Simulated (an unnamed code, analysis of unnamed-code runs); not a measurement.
# Charge state 0 of V_F in ScOF (P2_1/c)

How does the lattice of ScOF (P2_1/c) respond to V_F at charge 0, and which states lie at the filling edge? The model is a cell of 48 host atoms with 1 F taken out.

Method: plane-wave PAW DFT, r2SCAN; relaxation and single points of a defect supercell, in the unnamed code.

### Step 1. Set-up

The cell holds 47 atoms: 16 Sc, 16 O and 15 F. Its edges and angles: a = 9.479 Å, b = 8.448 Å, c = 9.479 Å, α = 109.8°, β = 114.3°, γ = 108.8°. It derives from ScOF (space group P2_1/c). Nearest the centre at fractional (0.493, 0.801, 0.635): Sc11 at 2.13 Å, Sc14 at 2.19 Å, Sc1 at 2.27 Å, O21 at 2.56 Å, F43 at 2.58 Å, F45 at 2.74 Å, F46 at 2.74 Å, F37 at 2.77 Å.

The host's dielectric constants go in as inputs: principal values (3.32, 3.97, 4.06) for the electrons alone, principal values (9.11, 14.46, 15.47) with the ions, from a response run on this crystal (DFPT, PBEsol) at that run's own cell.

The cell's shortest repeat is 8.4 Å.

The run is spin-polarised, with the moment locked to 1 μB.

### Step 2. Relaxing the atoms, r2SCAN

Each atom starts 0.08 Å or so off its site in a random direction. Forces are taken at the zone centre alone. The electron count is odd, so at least one spin is unpaired; this run locks the moment at 1 μB.

The input, q0_M1.relax_smeared/input.yaml:

```yaml
crystal:
  lattice:
    - [-6.06406845, 5.14493176, 5.15802667]
    - [4.2741827, -5.14493176, 5.16083911]
    - [6.06406845, 5.14493176, -5.15802667]
  atoms:
    - { symbol: Sc, position: [0.38010916, 0.48977511, 0.58218967] }
    - { symbol: Sc, position: [0.38010916, 0.98977511, 0.08218967] }
    - { symbol: Sc, position: [0.88010916, 0.48977511, 0.08218967] }
    - { symbol: Sc, position: [0.88010916, 0.98977511, 0.58218967] }
    - { symbol: Sc, position: [0.09241456, 0.26022489, 0.14033405] }
    - { symbol: Sc, position: [0.09241456, 0.76022489, 0.64033405] }
    - { symbol: Sc, position: [0.59241456, 0.26022489, 0.64033405] }
    - { symbol: Sc, position: [0.59241456, 0.76022489, 0.14033405] }
    - { symbol: Sc, position: [0.11989084, 0.01022489, 0.41781033] }
    - { symbol: Sc, position: [0.11989084, 0.51022489, 0.91781033] }
    - { symbol: Sc, position: [0.61989084, 0.01022489, 0.91781033] }
    - { symbol: Sc, position: [0.61989084, 0.51022489, 0.41781033] }
    - { symbol: Sc, position: [0.40758544, 0.23977511, 0.85966595] }
    - { symbol: Sc, position: [0.40758544, 0.73977511, 0.35966595] }
    - { symbol: Sc, position: [0.90758544, 0.23977511, 0.35966595] }
    - { symbol: Sc, position: [0.90758544, 0.73977511, 0.85966595] }
    - { symbol: O, position: [0.37926122, 0.27820185, 0.64515128] }
    - { symbol: O, position: [0.37926122, 0.77820185, 0.14515128] }
    - { symbol: O, position: [0.87926122, 0.27820185, 0.14515128] }
    - { symbol: O, position: [0.87926122, 0.77820185, 0.64515128] }
    - { symbol: O, position: [0.36694944, 0.47179815, 0.35105937] }
    - { symbol: O, position: [0.36694944, 0.97179815, 0.85105937] }
    - { symbol: O, position: [0.86694944, 0.47179815, 0.85105937] }
    - { symbol: O, position: [0.86694944, 0.97179815, 0.35105937] }
    - { symbol: O, position: [0.12073878, 0.22179815, 0.35484872] }
    - { symbol: O, position: [0.12073878, 0.72179815, 0.85484872] }
    - { symbol: O, position: [0.62073878, 0.22179815, 0.85484872] }
    - { symbol: O, position: [0.62073878, 0.72179815, 0.35484872] }
    - { symbol: O, position: [0.13305056, 0.02820185, 0.64894063] }
    - { symbol: O, position: [0.13305056, 0.52820185, 0.14894063] }
    - { symbol: O, position: [0.63305056, 0.02820185, 0.14894063] }
    - { symbol: O, position: [0.63305056, 0.52820185, 0.64894063] }
    - { symbol: F, position: [0.49334763, 0.30089879, 0.13486309] }
    - { symbol: F, position: [0.49334763, 0.80089879, 0.63486309] }
    - { symbol: F, position: [0.99334763, 0.30089879, 0.63486309] }
    - { symbol: F, position: [0.99334763, 0.80089879, 0.13486309] }
    - { symbol: F, position: [0.3339643, 0.44910121, 0.94244884] }
    - { symbol: F, position: [0.3339643, 0.94910121, 0.44244884] }
    - { symbol: F, position: [0.8339643, 0.44910121, 0.44244884] }
    - { symbol: F, position: [0.8339643, 0.94910121, 0.94244884] }
    - { symbol: F, position: [0.00665237, 0.19910121, 0.86513691] }
    - { symbol: F, position: [0.00665237, 0.69910121, 0.36513691] }
    - { symbol: F, position: [0.50665237, 0.19910121, 0.36513691] }
    - { symbol: F, position: [0.50665237, 0.69910121, 0.86513691] }
    - { symbol: F, position: [0.1660357, 0.05089879, 0.05755116] }
    - { symbol: F, position: [0.1660357, 0.55089879, 0.55755116] }
    - { symbol: F, position: [0.6660357, 0.05089879, 0.55755116] }
    - { symbol: F, position: [0.6660357, 0.55089879, 0.05755116] }
  supercell: [1, 1, 1]
  defects: [{ vacancy: 33 }]
basis:
  ecutwfc: 500
  xc_grid: 2
hamiltonian:
  xc: r2scan
kpoints:
  mp_grid: { grid: [1, 1, 1] }
magnetization:
  spin_polarized: true
  initial_magnetization: 1
  spin_locking: { lock_magnetization: hard }
scf:
  occupations: { method: fermi_dirac, width: 0.01 }
  max_iter: 80
output:
  forces: true
  charged_corrections:
    epsilon: [[3.33, 0.0, -0.09], [0.0, 4.06, 0.0], [-0.09, 0.0, 3.96]]
    static_epsilon: [[9.23, 0.0, -0.78], [0.0, 15.47, 0.0], [-0.78, 0.0, 14.34]]
relax:
  f_tol: 0.01
  max_steps: 80
  random_displacement: { amplitude: 0.08, seed: 7 }
checkpoint:
  write: "../q0_M1.relax_smeared.run"
  compress: false
  write_wavefunctions: true
  write_every: 100000
```

Run with:

```bash
dft run input.yaml --threads 4 --pin off --max-ram 7536MiB --backend cpu --events-out ev --progress --plain --runs-dir out
```

Numbers of over 12 decimals in the logs are rounded to 6 here.

The log of the run:

```text
[... repeated set-up lines and file paths are left out, and long positions are rounded to six places ...]
Warning: This run holds its total moment fixed (magnetization.spin_locking.lock_magnetization: hard) and mixes its density by anderson or broyden (scf.mixing.algorithm, typed or taken by auto). [...]
Engine: dft, x86_64-unknown-linux-gnu
Pseudopotentials: kind: paw
Pseudopotential: Sc, paw, valence charge 11, recommended cutoff 500 eV (meta_gga), Sc.paw
Pseudopotential: O, paw, valence charge 6, recommended cutoff 500 eV (meta_gga), O.paw
Pseudopotential: F, paw, valence charge 7, recommended cutoff 500 eV (meta_gga), F.paw
Functional definition: r2SCAN
  parameter k0 = 0.174
  parameter k1 = 0.065
  parameter a1 = 4.9479
  exchange = r2scan_x(k0 = k0, k1 = k1, a1 = a1)
  correlation = r2scan_c
Crystal: 47 atoms, lattice volume = 548.882 Å³
Basis set: ecut = 500 eV, 13947 PW (Γ), exchange–correlation on 144×128×144 points (8 copies of the dense FFT grid, shifted against one another)
Bands: 236, of which v1, the nominal top of the filled ones, is band 189 counted from 1 (188 counted from 0)
Symmetry: 1 space group operations
k-points: 1
Non-local potential: Sc, projectors of the file, l = 0: 3, l = 1: 2, l = 2: 3, l = 3: 1
Non-local potential: O, projectors of the file, l = 0: 2, l = 1: 2, l = 2: 1
Non-local potential: F, projectors of the file, l = 0: 2, l = 1: 2, l = 2: 1
PAW form: soft (Blöchl's): semilocal exchange-correlation on the pseudo side does not see the compensation charge
PAW frozen core: Sc, regenerated for the run's functional (the file was generated under x = pbe(κ = 0.804, μ = 0.219515), c = pbe(β = 0.066725))
PAW frozen core: O, regenerated for the run's functional (the file was generated under x = pbe(κ = 0.804, μ = 0.219515), c = pbe(β = 0.066725))
PAW frozen core: F, regenerated for the run's functional (the file was generated under x = pbe(κ = 0.804, μ = 0.219515), c = pbe(β = 0.066725))
PAW one-centre angular grid: Sc, 590 points (default); XC on 160 Gauss nodes
PAW one-centre angular grid: O, 302 points (default); XC on 160 Gauss nodes
PAW one-centre angular grid: F, 302 points (default); XC on 160 Gauss nodes
Initial density: superposition of atomic densities (chi_scale 0.1, normalization cell, long waves kept (reshape's long-wave potential 0.34 eV rms))
Starting moments: Σ|m| = 1 μB on 47 of 47 sites
Initial wavefunctions: pseudopotential atomic-orbital guess
Functional: x = r2scan, c = r2scan; τ floored in thin density (d = 2e-4 eV/Å³)
SCF iter   1: F=—  HF=-55556.160644 eV  |F-HF|=—  |Δ(HF+E_count)|=         —  Δρ=9.56e-2 (↑9.56e-2 ↓9.38e-2)  dr2=2.57e2  dr2_τ=1.94e0  dr2_m=8.83e-2  M=1.000 μB ∫|m|=1.074 μB  β_m=1.00  ethr=3.10e-3  ⟨swp⟩=6.0  Hψ=1560  notcnv=0  defer=58
preconditioner: auto → Resta (q_TF=auto, 2.563 Å⁻¹)  ε∞=8.4  [insulator: Δε(μ)=0.147 eV  Ē_g=8.559 eV  σ=0.010 eV  W_gap=1.00  n_scr=154 (ndim 8)  ℏωp=23.2 eV  f_vac=0.000  D(μ)=0.13/eV (n_scr^D=0)  ε∞_Penn≈8.4]
spin=Collinear: Resta preconditioning applied to the charge; magnetization (m = ρ↑ − ρ↓) channel mixes plain (no charge-response kernel on spin).
SCF iter   2: F=—  HF=-55560.853901 eV  |F-HF|=—  |Δ(HF+E_count)|=    4.69e0  Δρ=3.50e-2 (↑3.48e-2 ↓3.50e-2)  dr2=6.89e1  dr2_τ=4.56e-1  dr2_m=5.13e-3  M=1.000 μB ∫|m|=1.104 μB  β_m=1.00  ethr=3.10e-3  ⟨swp⟩=3.5  Hψ=974  notcnv=0  defer=86  κ⁻¹=1.0e0(r=1)
SCF iter   3: F=—  HF=-55581.625026 eV  |F-HF|=—  |Δ(HF+E_count)|=    2.08e1  Δρ=2.06e-2 (↑2.06e-2 ↓2.06e-2)  dr2=2.32e1  dr2_τ=9.16e-2  dr2_m=3.27e-3  M=1.000 μB ∫|m|=1.115 μB  β_m=1.00  ethr=3.10e-3  ⟨swp⟩=3.5  Hψ=804  notcnv=0  defer=85  κ⁻¹=3.5e-2(r=2)
SCF iter   4: F=—  HF=-55594.543652 eV  |F-HF|=—  |Δ(HF+E_count)|=    1.29e1  Δρ=1.53e-2 (↑1.49e-2 ↓1.53e-2)  dr2=6.95e0  dr2_τ=7.76e-2  dr2_m=9.98e-4  M=1.000 μB ∫|m|=1.079 μB  β_m=1.00  ethr=3.10e-3  ⟨swp⟩=3.0  Hψ=666  notcnv=0  defer=85  κ⁻¹=1.2e-2(r=3)
SCF iter   5: F=—  HF=-55592.927596 eV  |F-HF|=—  |Δ(HF+E_count)|=    1.62e0  Δρ=8.63e-3 (↑8.54e-3 ↓8.63e-3)  dr2=1.44e0  dr2_τ=3.60e-2  dr2_m=6.23e-4  M=1.000 μB ∫|m|=1.044 μB  β_m=1.00  ethr=1.84e-3  ⟨swp⟩=2.0  Hψ=803  notcnv=0  defer=85  κ⁻¹=1.6e-3(r=4)
SCF iter   6: F=—  HF=-55594.813342 eV  |F-HF|=—  |Δ(HF+E_count)|=    1.89e0  Δρ=3.71e-3 (↑3.70e-3 ↓3.71e-3)  dr2=2.37e-1  dr2_τ=5.78e-3  dr2_m=3.15e-4  M=1.000 μB ∫|m|=1.041 μB  β_m=1.00  ethr=3.83e-4  ⟨swp⟩=4.5  Hψ=717  notcnv=0  defer=85  κ⁻¹=4.0e-4(r=5)
SCF iter   7: F=—  HF=-55595.229970 eV  |F-HF|=—  |Δ(HF+E_count)|=         —  Δρ=2.40e-3 (↑2.38e-3 ↓2.40e-3)  dr2=8.09e-2  dr2_τ=1.75e-3  dr2_m=2.32e-5  M=1.000 μB ∫|m|=1.037 μB  β_m=1.00  ethr=6.30e-5  ⟨swp⟩=3.5  Hψ=673  notcnv=0  defer=85
Mixer restart at iter 7: flushing history
SCF iter   8: F=—  HF=-55595.302188 eV  |F-HF|=—  |Δ(HF+E_count)|=   7.22e-2  Δρ=1.84e-3 (↑1.83e-3 ↓1.84e-3)  dr2=5.56e-2  dr2_τ=1.03e-3  dr2_m=3.17e-6  M=1.000 μB ∫|m|=1.037 μB  β_m=1.00  ethr=2.15e-5  ⟨swp⟩=2.5  Hψ=555  notcnv=0  defer=85  κ⁻¹=1.0e0(r=1)
SCF iter   9: F=—  HF=-55595.380107 eV  |F-HF|=—  |Δ(HF+E_count)|=   7.79e-2  Δρ=5.10e-4 (↑5.01e-4 ↓5.10e-4)  dr2=6.95e-3  dr2_τ=6.28e-5  dr2_m=1.22e-5  M=1.000 μB ∫|m|=1.037 μB  β_m=1.00  ethr=1.47e-5  ⟨swp⟩=4.5  Hψ=742  notcnv=0  defer=85  κ⁻¹=6.6e-3(r=2)
SCF iter  10: F=—  HF=-55595.378336 eV  |F-HF|=—  |Δ(HF+E_count)|=   1.77e-3  Δρ=3.31e-4 (↑3.30e-4 ↓3.31e-4)  dr2=2.77e-3  dr2_τ=3.34e-5  dr2_m=1.78e-6  M=1.000 μB ∫|m|=1.038 μB  β_m=1.00  ethr=1.84e-6  ⟨swp⟩=2.0  Hψ=654  notcnv=0  defer=85  κ⁻¹=2.6e-3(r=3)
SCF iter  11: F=—  HF=-55595.383500 eV  |F-HF|=—  |Δ(HF+E_count)|=   5.16e-3  Δρ=2.19e-4 (↑2.19e-4 ↓2.17e-4)  dr2=1.61e-3  dr2_τ=1.21e-5  dr2_m=4.00e-7  M=1.000 μB ∫|m|=1.037 μB  β_m=1.00  ethr=7.36e-7  ⟨swp⟩=2.0  Hψ=483  notcnv=0  defer=85  κ⁻¹=2.2e-3(r=4)
SCF iter  12: F=—  HF=-55595.386266 eV  |F-HF|=—  |Δ(HF+E_count)|=   2.77e-3  Δρ=9.69e-5 (↑9.15e-5 ↓9.69e-5)  dr2=2.75e-4  dr2_τ=2.42e-6  dr2_m=9.69e-7  M=1.000 μB ∫|m|=1.037 μB  β_m=1.00  ethr=4.27e-7  ⟨swp⟩=2.0  Hψ=847  notcnv=0  defer=85  κ⁻¹=3.4e-4(r=5)
SCF iter  13: F=—  HF=-55595.386239 eV  |F-HF|=—  |Δ(HF+E_count)|=   2.76e-5  Δρ=6.53e-5 (↑6.53e-5 ↓6.45e-5)  dr2=8.28e-5  dr2_τ=1.40e-6  dr2_m=3.28e-7  M=1.000 μB ∫|m|=1.037 μB  β_m=1.00  ethr=7.30e-8  ⟨swp⟩=2.5  Hψ=545  notcnv=0  defer=85  κ⁻¹=1.7e-4(r=6)
SCF iter  14: F=—  HF=-55595.386386 eV  |F-HF|=—  |Δ(HF+E_count)|=   1.48e-4  Δρ=2.18e-5 (↑2.18e-5 ↓2.09e-5)  dr2=8.09e-6  dr2_τ=1.74e-7  dr2_m=1.18e-7  M=1.000 μB ∫|m|=1.037 μB  β_m=1.00  ethr=2.20e-8  ⟨swp⟩=3.0  Hψ=787  notcnv=0  defer=85  κ⁻¹=4.9e-5(r=7)
[...]
relax step   3: F+E_penalty+E_count = -55597.24670243 eV  Δ(F+E_penalty+E_count) = -4.464e-1 eV  max|allowed force component| = 6.968e-2 eV/Å  Δτ_max = 0.1008 Å  (9 SCF iters, dr2 threshold 5.81e-5 eV, accepted)
relax step   4: F+E_penalty+E_count = -55597.25367031 eV  Δ(F+E_penalty+E_count) = -6.968e-3 eV  max|allowed force component| = 4.559e-2 eV/Å  Δτ_max = 0.0258 Å  (11 SCF iters, dr2 threshold 3.03e-7 eV, accepted)
relax step   5: F+E_penalty+E_count = -55597.25490992 eV  Δ(F+E_penalty+E_count) = -1.240e-3 eV  max|allowed force component| = 1.488e-2 eV/Å  Δτ_max = 0.0131 Å  (9 SCF iters, dr2 threshold 1.30e-7 eV, accepted)
SCF iter   1: F=—  HF=-55597.254061 eV  |F-HF|=—  |Δ(HF+E_count)|=         —  Δρ=7.63e-5 (↑7.63e-5 ↓7.38e-5)  dr2=7.24e-5  dr2_τ=3.92e-4  dr2_m=5.32e-7  M=1.000 μB ∫|m|=1.039 μB  β_m=1.00  ethr=1.94e-7  ⟨swp⟩=4.5  Hψ=1035  notcnv=0  defer=82
SCF iter   2: F=—  HF=-55597.254973 eV  |F-HF|=—  |Δ(HF+E_count)|=   9.12e-4  Δρ=4.60e-5 (↑4.60e-5 ↓4.57e-5)  dr2=3.38e-5  dr2_τ=6.76e-7  dr2_m=2.15e-8  M=1.000 μB ∫|m|=1.039 μB  β_m=1.00  ethr=1.92e-8  ⟨swp⟩=2.0  Hψ=895  notcnv=0  defer=82  κ⁻¹=1.0e0(r=1)
SCF iter   3: F=—  HF=-55597.254971 eV  |F-HF|=—  |Δ(HF+E_count)|=   2.19e-6  Δρ=2.48e-5 (↑2.48e-5 ↓2.48e-5)  dr2=1.20e-5  dr2_τ=1.93e-7  dr2_m=1.53e-9  M=1.000 μB ∫|m|=1.039 μB  β_m=1.00  ethr=8.97e-9  ⟨swp⟩=2.0  Hψ=641  notcnv=0  defer=82  κ⁻¹=1.6e-2(r=2)
SCF iter   4: F=—  HF=-55597.254970 eV  |F-HF|=—  |Δ(HF+E_count)|=   7.47e-7  Δρ=8.53e-6 (↑8.26e-6 ↓8.53e-6)  dr2=1.49e-6  dr2_τ=2.14e-8  dr2_m=4.89e-9  M=1.000 μB ∫|m|=1.039 μB  β_m=1.00  ethr=3.18e-9  ⟨swp⟩=2.0  Hψ=707  notcnv=0  defer=82  κ⁻¹=4.8e-4(r=3)
SCF iter   5: F=—  HF=-55597.254970 eV  |F-HF|=—  |Δ(HF+E_count)|=   1.51e-8  Δρ=4.17e-6 (↑4.11e-6 ↓4.17e-6)  dr2=3.10e-7  dr2_τ=4.98e-9  dr2_m=1.02e-9  M=1.000 μB ∫|m|=1.039 μB  β_m=1.00  ethr=3.96e-10  ⟨swp⟩=2.5  Hψ=709  notcnv=0  defer=82  κ⁻¹=1.4e-4(r=4)
SCF iter   6: F=—  HF=-55597.254970 eV  |F-HF|=—  |Δ(HF+E_count)|=   6.01e-8  Δρ=2.00e-6 (↑1.95e-6 ↓2.00e-6)  dr2=7.40e-8  dr2_τ=1.28e-9  dr2_m=1.86e-10  M=1.000 μB ∫|m|=1.039 μB  β_m=1.00  ethr=8.22e-11  ⟨swp⟩=2.5  Hψ=726  notcnv=0  defer=82  κ⁻¹=4.8e-5(r=5)
SCF iter   7: F=-55597.254970 eV  HF=-55597.254970 eV  |F-HF|=2.36e-8  |Δ(HF+E_count)|=   1.11e-7  Δρ=1.25e-6 (↑1.25e-6 ↓1.09e-6)  dr2=4.21e-8  dr2_τ=3.20e-10  dr2_m=3.14e-10  M=1.000 μB ∫|m|=1.039 μB  ethr=1.96e-11  ⟨swp⟩=2.0  Hψ=1438  notcnv=0
SCF 6 converged in 7 iterations: F = -55597.254970 eV  dr2 = 4.21e-8
relax step   6: F+E_penalty+E_count = -55597.25496994 eV  Δ(F+E_penalty+E_count) = -6.002e-5 eV  max|allowed force component| = 1.761e-3 eV/Å  Δτ_max = 0.0028 Å  (7 SCF iters, accepted)
NSCF: frozen V_eff on 1 k-points
the band table was solved once a step of the walk had ended and its energy, with any forces and stress, was formed, with the checks that follow a solve (1932 applications of the Hamiltonian). They found nothing against the state; [...]
iter 1 solved again at ethr=5.62e-12 eV; its pass at ethr=3.10e-3 eV (dr2=2.12e-8 eV) is discarded
SCF iter   1: F=—  HF=-55597.254970 eV  |F-HF|=—  |Δ(HF+E_count)|=         —  Δρ=9.62e-7 (↑9.62e-7 ↓9.00e-7)  dr2=1.82e-8  dr2_τ=2.49e-10  dr2_m=1.50e-10  M=1.000 μB ∫|m|=1.039 μB  β_m=1.00  ethr=5.62e-12  ⟨swp⟩=3.0  Hψ=1534  notcnv=0
SCF iter   2: F=-55597.254970 eV  HF=-55597.254970 eV  |F-HF|=1.93e-8  |Δ(HF+E_count)|=   1.92e-8  Δρ=1.01e-6 (↑1.01e-6 ↓8.99e-7)  dr2=3.16e-8  dr2_τ=2.23e-10  dr2_m=8.97e-11  M=1.000 μB ∫|m|=1.039 μB  ethr=4.83e-12  ⟨swp⟩=2.0  Hψ=1186  notcnv=0
SCF 7 converged in 2 iterations: F = -55597.254970 eV  dr2 = 3.16e-8
NSCF: frozen V_eff on 1 k-points
the band table was solved once a step of the walk had ended and its energy, with any forces and stress, was formed, with the checks that follow a solve (1479 applications of the Hamiltonian). They found nothing against the state; [...]
SCF converged after 2 iterations
Stability not checked: this state was not tested for a lower state beside it, because the mixer in use, unlike msr1, does not test its closes by its own steps (another_mixer; see scf.mixing.algorithm and scf.lower_state_search)
Magnetization: 1.0000 μB (189.0000 up, 188.0000 down)
Absolute magnetization: 1.0413 μB (∫|ρ↑−ρ↓|, with the PAW one-centre terms)
Spin contamination: 0.0011 ħ² per cell (⟨S²⟩ above its minimum at these occupations)
Per-site moments (μB) at R_I (Å): [(0.063509, 0.851713), (0.00205499, 0.850089), (0.000566716, 0.851640), [... 44 left out ...]
Free energy (F): -55597.254970 eV
Harris-Foulkes:  -55597.254970 eV  (|F-HF|=1.93e-8)
Internal energy: -55597.254970 eV  (E = F + TS)
E sigma→0 (E₀):  -55597.254970 eV
Fermi energy:    11.097986 (↑ 11.268182, ↓ 9.346496) eV
--- Per-component energies (eV) ---
  E_band       = -3258.984304
  E_kinetic    = 10188.218607
  E_local      = -26477.044091  (includes V_loc(G=0)·N_el)
  E_nonlocal   = 3080.456514
  E_hartree    = 9436.630712
  E_xc         = -4018.526354
  E_vxc        = -5773.292609  (∫ρ·V_xc dr)
  E_paw        = -21008.521576  (= ΣΔE_a)
  E_vpaw       = -3539.222304  (= ΣTr[D̂ρ^β])
  E_aug_tail   = 0.031891  (compensation charges beyond the density's cutoff)
  E_vtau       = 388.605436  (kinetic-family band-sum trace: ∫τ·v_τ [+ j·A + Jᵃ·Aᵃ] dr)
  E_ewald      = -26793.702877
  E_core_change = -4.797798  (= ΣΔE_core)
  E_smearing   = -0.000000  (= −TS)
  E_closure    = 0.000000  (closes the sum)
  Σ components = -55597.254970   (vs F -55597.254970, Δ=0.00e0)
--- Forces (eV/Å), atoms counted from 1 ---
  atom   1  Sc     0.00090835    -0.00062399    -0.00006340
  atom   2  Sc    -0.00015362    -0.00007961    -0.00155151
  [... 8 atoms left out ...]
  atom  11  Sc    -0.00038963     0.00070857    -0.00068077
  [... 2 atoms left out ...]
  atom  14  Sc     0.00173243    -0.00072829     0.00052075
  [... 6 atoms left out ...]
  atom  21  O      0.00179943    -0.00010110     0.00059244
  [... 5 atoms left out ...]
  atom  27  O     -0.00049347     0.00111625     0.00055255
  [... 9 atoms left out ...]
  atom  37  F      0.00023998    -0.00024779    -0.00018579
  [... 1 atom left out ...]
  atom  39  F      0.00046855    -0.00053001     0.00040643
  [... 3 atoms left out ...]
  atom  43  F     -0.00055758    -0.00038881     0.00033486
  [... 1 atom left out ...]
  atom  45  F      0.00014964     0.00004709     0.00042266
  atom  46  F      0.00009932    -0.00012088    -0.00070449
  [... 1 atom left out ...]
  max |Σ_I F_I| component: 3.27e-3 eV/Å
--- Band table (eV) ---
  k-point 0 ↑: bands = ["-42.2024", "-42.1946", "-42.1793", "-42.1651", [... 228 left out ...] "13.8303", "13.8373", "13.9314", "13.9598"]
  k-point 0 ↓: bands = ["-42.1983", "-42.1907", "-42.1769", "-42.1634", [... 228 left out ...] "13.8619", "13.8953", "13.9941", "14.0169"]
--- Relaxed structure (6 steps of the walk, 6 accepted, 0 SCFs on fresh bases) ---
  F+E_penalty+E_count = -55597.25496994 eV   max|allowed force component| = 1.761e-3 eV/Å
  atoms:
    - { symbol: Sc, position: [0.377460, 0.487661, 0.583323] }
    - { symbol: Sc, position: [0.378583, 0.990445, 0.081297] }
    [... 8 atoms left out ...]
    - { symbol: Sc, position: [0.618933, 0.010151, 0.918091] }
    [... 2 atoms left out ...]
    - { symbol: Sc, position: [0.405030, 0.739620, 0.355859] }
    [... 6 atoms left out ...]
    - { symbol: O, position: [0.367293, 0.481999, 0.358902] }
    [... 5 atoms left out ...]
    - { symbol: O, position: [0.619456, 0.220147, 0.853632] }
    [... 9 atoms left out ...]
    - { symbol: F, position: [0.331143, 0.947294, 0.439536] }
    [... 1 atom left out ...]
    - { symbol: F, position: [0.832145, 0.950307, 0.939275] }
    [... 3 atoms left out ...]
    - { symbol: F, position: [0.507086, 0.703105, 0.863212] }
    [... 1 atom left out ...]
    - { symbol: F, position: [0.165077, 0.550187, 0.558584] }
    - { symbol: F, position: [0.663082, 0.047581, 0.558513] }
    [... 1 atom left out ...]
```

Elapsed: 71 s, on 4 threads of Intel Xeon Platinum 8488C (Sapphire Rapids), shared host; peak memory 1.6 GiB.

The steps of the relaxation:

```csv
step,energy less that of the first step (eV),largest force component (eV/Å)
1,0.0000,2.0209
2,-1.4139,0.9641
3,-1.8603,0.0697
4,-1.8673,0.0456
5,-1.8685,0.0149
6,-1.8686,0.0018
```

The atoms that moved most (Å, from the sites as typed, ahead of the random displacement, the mean shift of all atoms taken out):

```
atom      dx      dy      dz  length
 O21   0.084   0.002   0.020   0.086
 F43  -0.003  -0.016   0.039   0.042
 F36  -0.019  -0.024   0.026   0.040
 F33   0.025  -0.020  -0.021   0.038
 F46   0.004   0.019  -0.031   0.037
 Sc1   0.009   0.015  -0.024   0.030
 F40  -0.013   0.019   0.018   0.030
 F39  -0.008  -0.020   0.019   0.029
```

The largest force component ends at 0.0018 eV/Å, within the tolerance of 0.01 eV/Å. The energy fell by 1.87 eV, counted from the randomly displaced start.

The atoms nearest to the centre after the run:

```
atom  distance (Å)
Sc11         2.133
Sc14         2.222
 Sc1         2.293
 O21         2.471
 F43         2.537
 F46         2.698
 F39         2.746
 F45         2.750
 F37         2.786
```

(Part 1 of 2 ends here.)

[Logs are printed without paths, hosts, clocks, repeated set-up lines and the standing remarks that a program may print on its own settings, such as how far it seeks lower states.]

[Hosts, paths, dates, database ids (printed as entryN), source tags and the programs' standing remarks are cut or masked in the printed files.]

[A defect's name tells the site on which it was built; relaxed atoms can leave that site.]

[For some hosts the program warned that the k-mesh of the response run may be too coarse for force constants and the static dielectric constant; such warnings are not shown here.]
